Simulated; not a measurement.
Records of electronic-structure calculations.

## Phonon-limited resistivity of HfTe2 (P-3m1)

Symmetry: P-3m1, No. 164, trigonal system. The conventional cell has a = 3.880 Å, b = 3.880 Å, c = 6.587 Å, α = 90.00°, β = 90.00°, γ = 120.00°. Hf has 6 Te at 2.86 Å nearest. Nearest to Te lie 3 Hf at 2.86 Å. Farther neighbours and most contacts between anions are not listed.

```xyz
3
Lattice="3.8799 0.0000 0.0000 -1.9399 3.3601 0.0000 0.0000 0.0000 6.5873" Properties=species:S:1:pos:R:3 pbc="T T T"
Hf    0.0000    0.0000    0.0000
Te    0.0000    2.2400    1.7792
Te    1.9399    1.1200    4.8081
```

| Quantity | Value |
| --- | --- |
| method | DFT PBEsol, scalar-relativistic, plane waves, PAW; PAW set soft_1 |
| program | unnamed code |
| settings of one run | cutoff 420 eV, 6×6×3 k-mesh, Methfessel-Paxton occupations, smearing width 0.2 eV, 12×12×8 scattering mesh, 3×3×1 q-mesh, PAW set soft 1 |
| cost | 10 runs, 17 min in all on 4 threads of Arm Neoverse V2, shared host (the runs of this entry) |
| notes | The program’s warnings: eigensolver not converged. The q mesh has one point along an axis, so branches along it are rough. The crystal may be a metal at this level alone. The resistivity is not converged: the component that moves most changes by 82 % between the two finest meshes at 300 K. No spin–orbit coupling, which matters for Hf. This may be a metal at this level alone: the functional, the spin order or a missing U can close a gap that the real material has. In the run quoted no mode is imaginary at the wavevectors of the 3×3×1 mesh; wavevectors off that mesh are interpolated. The q mesh has a single point along one axis, so the branches along it come from the interpolation and are rough. Only scattering by harmonic phonons counts; impurities, grain boundaries and thermal expansion are left out. |
| run | PBEsol, q 3×3×1, k 6×6×3, scattering 12×12×8 |
| coupling constant λ | 0.313 |
| log mean phonon energy ħω_log | 11.9 meV |
| states at the Fermi level | 0.535 states/eV/spin/cell |
| resistivity at 300 K | 56.6, 56.6, 89.7 μΩ cm (xx, yy, zz) |
| Drude plasma energy | 2.79, 2.79, 1.9 eV (xx, yy, zz) |
| resistivity times mean free path | 37.3, 37.3, 66.4 × 10⁻¹⁶ Ω m² (xx, yy, zz) |
| Hall coefficient at 300 K | 75, 75, 68 (field along x, y, z) × 10⁻¹¹ m³/C |
| change between its two finest scattering meshes | λ 19 %, resistivity at 300 K 82 % |
| time of that run | 89 s |

On the last rung that gave a resistivity at the base settings (q 3×3×1, k 6×6×3, scattering 12×12×8), HfTe2 (P-3m1) has λ = 0.31 and a phonon-limited resistivity of 67.6 μΩ cm at 300 K. The coupling constant from the curve is λ = 0.31; modes below 13.5 meV give half.

[Logs are printed without paths, hosts, clocks, repeated set-up lines and the standing remarks that a program may print on its own settings, such as how far it seeks lower states.]

[Hosts, paths, dates, database ids (printed as entryN), source tags and the programs' standing remarks are cut or masked in the printed files.]
